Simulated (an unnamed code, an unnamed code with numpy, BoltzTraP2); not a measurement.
# Carriers in CdS (Greenockite), part 4 of 4

Aim: where do the bands of CdS (Greenockite) have their extrema, how heavy are electrons and holes, and what Seebeck coefficient follows?

unnamed code; DFT PBEsol, scalar-relativistic, plane waves, PAW.

So far, gap on the ground-state mesh (eV): 1.06 in steps 2, 3 and 5.

The database entry behind the starting cell differs from later determinations by our own check (about 0.35 % long), so it need not match the best structure at ambient conditions.

### 7. BoltzTraP2

A public code on the same bands checks the own sums.

This step: DFT PBEsol, scalar-relativistic, plane waves, PAW; rigid bands, constant relaxation time (BoltzTraP2 26.3.1).

Command:

```bash
> btp2 -vv -n 4 interpolate -m 5 -e -0.1 -E 0.1 boltztrap.boltztrap
> btp2 -vv -n 4 integrate interpolation.bt2 200:900:200
```

Numbers of over 12 decimals in the logs are rounded to 6 here.

The log of the run:

```text
[... loader messages cut ...]
INFO    │ successfully loaded a VASP calculation
INFO    │ Fermi energy: 0.262877
INFO    │ Number of independent second-order linear response tensors: 2
INFO    │ Nvalence (before BANDANA) = 52.0
INFO    │ BANDANA output
INFO    │ 21 0.090992 0.216233 True
INFO    │ 22 0.129391 0.229006 True
INFO    │ 23 0.153885 0.241993 True
INFO    │ 24 0.175584 0.243394 True
INFO    │ 25 0.181296 0.243394 True
INFO    │ 26 0.282358 0.419555 True
INFO    │ 27 0.340628 0.427282 True
INFO    │ Nvalence (after BANDANA chops off low and high lying bands) = 10.0
INFO    │ there are 222 irreducible k points in the input
INFO    │ 1110 irreducible k points have been requested
INFO    │ 24 unique rotations
INFO    │ 26640 total k points in the sphere
INFO    │ 1354 irreducible k points have been generated
INFO    │ the interpolation took 0.409 s
INFO    │ about to save the results to <dir>
INFO    │ saving the results took 0.0956 s
INFO    │ successfully loaded a BT2 calculation
INFO    │ Fermi energy: 0.262877
INFO    │ sucessfully loaded interpolation.bt2
INFO    │ rebuilding the bands took 0.455 s
INFO    │ computing the DOS took 0.327 s
INFO    │ smoothing the DOS took 0.00118 s
INFO    │ Temperatures: [200. 400. 600. 800.]
INFO    │ Fermi level from DFT: 0.262877
INFO    │ Refined Fermi level: 0.262817
INFO    │ Intrinsic chemical potential for each T: [0.26281746 0.26281746 0.26281746 0.26281746]
INFO    │ Chemical potentials: [0.11454539 0.11486188 0.11517836 0.11549484 0.11581132 0.11612781
INFO    │  ...
INFO    │ computing the FD moments took 0.731 s
INFO    │ trace output file: interpolation.trace
INFO    │ conductivity/seebeck output file: interpolation.condtens
INFO    │ Hall coefficient output file: interpolation.halltens
INFO    │ JSON output file: interpolation.btj
```

Run time: 7.9 s. Hardware: 4 threads of Intel Xeon Platinum 8259CL at 2.50GHz (Skylake/Cascade Lake), shared host; peak memory 0.67 GiB.

Resolved: 1.6 or more steps of the interpolation mesh to the thermal or Fermi wavevector, and some 400 points in the thermal shell; interpolated between the rows of .condtens and .halltens to the stated doping; y agrees with x. Transport, by row, the first 40 of 48 rows:

```
T (K)  doping (cm^-3, + holes)  mu - E_VBM (eV)  S x (uV/K)  S z (uV/K)  sigma/tau x (1/(Ω m s))  sigma/tau z (1/(Ω m s))  kappa_e/tau x (W/(m K s))  kappa_e/tau z (W/(m K s))  R_H xyz, B along z (cm³/C)  resolved by the mesh
  200                 -1.00e21             2.36        -1.8        -0.2                  5.55e19                  6.28e19                    2.82e14                    3.00e14                    -0.00667                   yes
  200                 -3.00e20            1.838          16        29.3                  2.87e19                  3.04e19                    1.12e14                    1.30e14                     -0.0196                    no
  200                 -1.00e20            1.522        -2.7         -45                  9.77e18                  9.18e18                    7.24e13                    7.87e13                     -0.0788                    no
  200                 -3.00e19            1.308       -76.5       -70.1                  5.10e18                  4.20e18                    1.89e13                    2.53e13                      -0.191                    no
  200                 -1.00e19            1.189       -76.7      -116.9                  1.97e18                  1.35e18                    8.40e12                    1.09e13                      -0.587                    no
  200                 -1.00e18             1.08      -163.1      -236.9                  2.57e17                  2.20e17                    7.32e11                    4.51e11                       -5.25                    no
  200                  1.00e18           0.0618       520.5       541.1                  2.58e16                  1.73e16                    9.52e10                    7.62e10                        8.46                   yes
  200                  1.00e19           0.0206       324.4       345.6                  2.56e17                  1.74e17                    9.60e11                    7.70e11                       0.842                   yes
  200                  3.00e19          -0.0015       234.6       256.6                  7.60e17                  5.26e17                    2.92e12                    2.35e12                       0.279                   yes
  200                  1.00e20          -0.0326       145.9       170.5                  2.43e18                  1.82e18                    1.01e13                    8.15e12                       0.085                    no
  200                  3.00e20          -0.0768        90.2       103.2                  6.70e18                  6.02e18                    3.15e13                    2.63e13                      0.0301                   yes
  200                  1.00e21          -0.1662          45        53.3                  2.26e19                  2.12e19                    1.03e14                    1.02e14                     0.00988                   yes
  400                 -1.00e21            2.358        -9.4        -7.6                  5.69e19                  6.17e19                    5.71e14                    5.91e14                    -0.00638                   yes
  400                 -3.00e20            1.839       -10.5        -9.2                  2.66e19                  2.91e19                    2.57e14                    2.79e14                      -0.021                   yes
  400                 -1.00e20            1.519       -26.5       -36.8                  1.18e19                  1.25e19                    1.21e14                    1.35e14                     -0.0645                    no
  400                 -3.00e19            1.298       -66.7       -57.5                  4.70e18                  4.83e18                    4.13e13                    5.05e13                      -0.208                    no
  400                 -1.00e19            1.178      -105.1      -112.8                  1.83e18                  1.86e18                    1.46e13                    1.70e13                      -0.621                    no
  400                 -1.00e18            1.047      -259.7      -271.3                  2.04e17                  2.16e17                    1.55e12                    1.34e12                       -6.23                    no
  400                  1.00e18            0.162       622.3       644.1                  2.37e16                  1.92e16                    1.86e11                    1.57e11                        8.85                   yes
  400                  1.00e19           0.0817       424.9       446.4                  2.36e17                  1.92e17                    1.86e12                    1.57e12                       0.886                   yes
  400                  3.00e19           0.0418       332.3       353.2                  7.05e17                  5.80e17                    5.61e12                    4.75e12                       0.296                   yes
  400                  1.00e20          -0.0066       235.5       253.9                  2.31e18                  1.97e18                    1.88e13                    1.61e13                        0.09                   yes
  400                  3.00e20          -0.0629       157.7       169.1                  6.76e18                  6.15e18                    5.68e13                    5.10e13                      0.0309                   yes
  400                  1.00e21          -0.1603        87.3        93.7                  2.21e19                  2.16e19                    1.95e14                    1.89e14                     0.00968                   yes
  600                 -1.00e21            2.355         -17       -15.1                  5.72e19                  6.12e19                    8.45e14                    8.91e14                     -0.0063                   yes
  600                 -3.00e20            1.835       -25.8       -25.6                  2.64e19                  2.88e19                    3.82e14                    4.18e14                      -0.021                   yes
  600                 -1.00e20            1.513         -46       -47.7                  1.19e19                  1.29e19                    1.71e14                    1.88e14                     -0.0635                    no
  600                 -3.00e19            1.288       -86.6       -86.1                  4.56e18                  4.89e18                    5.96e13                    6.69e13                      -0.211                    no
  600                 -1.00e19            1.161      -144.3      -145.8                  1.73e18                  1.85e18                    2.08e13                    2.27e13                      -0.635                    no
  600                 -1.00e18            1.002      -317.9      -320.8                  1.88e17                  2.01e17                    2.12e12                    2.16e12                       -6.35                    no
  600                  1.00e18           0.2772       682.4       698.5                  2.28e16                  2.02e16                    2.65e11                    2.36e11                        9.19                   yes
  600                  1.00e19           0.1575       484.6       500.5                  2.28e17                  2.02e17                    2.65e12                    2.37e12                        0.92                   yes
  600                  3.00e19           0.0991         391       406.4                  6.83e17                  6.09e17                    7.97e12                    7.13e12                       0.307                   yes
  600                  1.00e20           0.0315       290.8       304.7                  2.26e18                  2.05e18                    2.66e13                    2.41e13                      0.0928                   yes
  600                  3.00e20          -0.0402       204.9       215.3                  6.70e18                  6.27e18                    8.02e13                    7.45e13                      0.0314                   yes
  600                  1.00e21          -0.1496       122.3       127.8                  2.19e19                  2.16e19                    2.75e14                    2.66e14                     0.00969                   yes
  800                 -1.00e21            2.349       -23.7       -20.7                  5.72e19                  6.09e19                    1.13e15                    1.18e15                    -0.00631                   yes
  800                 -3.00e20            1.829       -36.5       -36.8                  2.62e19                  2.86e19                    5.01e14                    5.47e14                     -0.0211                   yes
  800                 -1.00e20            1.504       -62.4       -62.4                  1.18e19                  1.28e19                    2.17e14                    2.38e14                     -0.0637                    no
  800                 -3.00e19            1.274      -111.1        -112                  4.42e18                  4.78e18                    7.47e13                    8.17e13                      -0.213                    no
```

Where its mesh resolves the carriers it lies within 3 µV/K of the own sums, in the mean over directions.

### 8. Transport again, with the gap or the interpolation changed

Another number of star functions tests whether the interpolation has settled.

This step: DFT PBEsol, scalar-relativistic, plane waves, PAW (unnamed code with numpy post-processing).

Numbers from this step:

```
electron density-of-states mass at 300 K : 0.121 m_e, all valleys; rough where light
```

Mean of the diagonal. The Seebeck coefficient by n-type doping:

```
n-type doping (cm^-3)  300 K (μV/K)  600 K (μV/K)  900 K (μV/K)
               1.0e17          -418          -516          -517
               1.0e18          -227          -320          -378
               3.0e18          -147          -231          -287
               1.0e19         -80.6          -145          -194
               3.0e19         -43.7         -85.7          -123
               1.0e20         -23.5         -46.9           -70
               3.0e20         -14.2         -28.2         -42.3
               1.0e21          -8.4             -             -
```

Mean of the diagonal. Table of Seebeck coefficient by p-type doping:

```
p-type doping (cm^-3)  300 K (μV/K)  600 K (μV/K)  900 K (μV/K)
               1.0e17           786           885           -82
               1.0e18           588           688           703
               3.0e18           493           594           645
               1.0e19           391           490           545
               3.0e19           299           396           451
               1.0e20           205           296           349
               3.0e20           131           208           258
               1.0e21          68.8           124           166
```

The hot, lightly doped rows show conduction by both carriers. Its onset is set by the gap, which a semilocal level does not get right.

Settings: bands on 18×18×10 points, 3269 star functions (12 a point), sums on 144×144×77; no shift of the gap.

For p-type 1e18 cm⁻³ at 900 K the Seebeck coefficient goes from 703 to 703 µV/K.

### 9. Outcome

| Property | Result |
| --- | --- |
| gap | 1.060 eV, direct |
| valence-band maximum | Γ |
| conduction-band minimum | Γ |
| electron masses (mₑ) | 0.111, 0.119, 0.119 |
| hole masses along [100], from the top branch down (mₑ) | 1.58, 0.119, 0.846 |
| hole masses along [001], from the top branch down (mₑ) | 1.65, 1.65, 0.107 |
| Seebeck coefficient at 300 K, n-type 1e19 cm⁻³ (x, y, z) | -80, -80, -80 µV/K |
| Seebeck coefficient at 300 K, p-type 1e19 cm⁻³ (x, y, z) | 383, 383, 405 µV/K |

CdS (Greenockite) has a direct gap of 1.06 eV at this level, from Γ to Γ, with conductivity masses of 0.12 mₑ (from the curvature) for electrons and 1.3 mₑ (thermal average) for holes. The conduction valley is nearly isotropic. The valence top is 2-fold degenerate, so holes have several branches whose masses depend on direction. At 1e20 cm⁻³ and 300 K the power factor over τ is larger for holes, by a factor of 13; equal relaxation times are assumed, which favours heavy bands. At low doping and high temperature, carriers excited across this gap cut the Seebeck coefficient and raise the Lorenz number. BoltzTraP2 and the finer own interpolation differ by 0 µV/K in the median over 7 shared points, 2 at most. In a two-band k·p picture mₑ/m* = 1 + E_P/E_g, which gives a Kane energy of 8 eV: the mass scales with the gap, so a level that opens the gap makes the electrons heavier. Between 1e17 and 1e18 cm⁻³ the Seebeck coefficient of holes falls by 198 µV/K, the (k/e) ln 10 = 198 µV/K a decade of a non-degenerate gas. Semilocal functionals usually give gaps that are too small, and light masses that are too light along with them. Spin–orbit coupling is left out, which can shift and split bands of the heavier elements.

[Launcher and loader lines and one remark on files are left out of these logs.]

[Logs are printed without paths, hosts, clocks, repeated set-up lines and the standing remarks that a program may print on its own settings, such as how far it seeks lower states.]

[Hosts, paths, dates, database ids (printed as entryN), source tags and the programs' standing remarks are cut or masked in the printed files.]
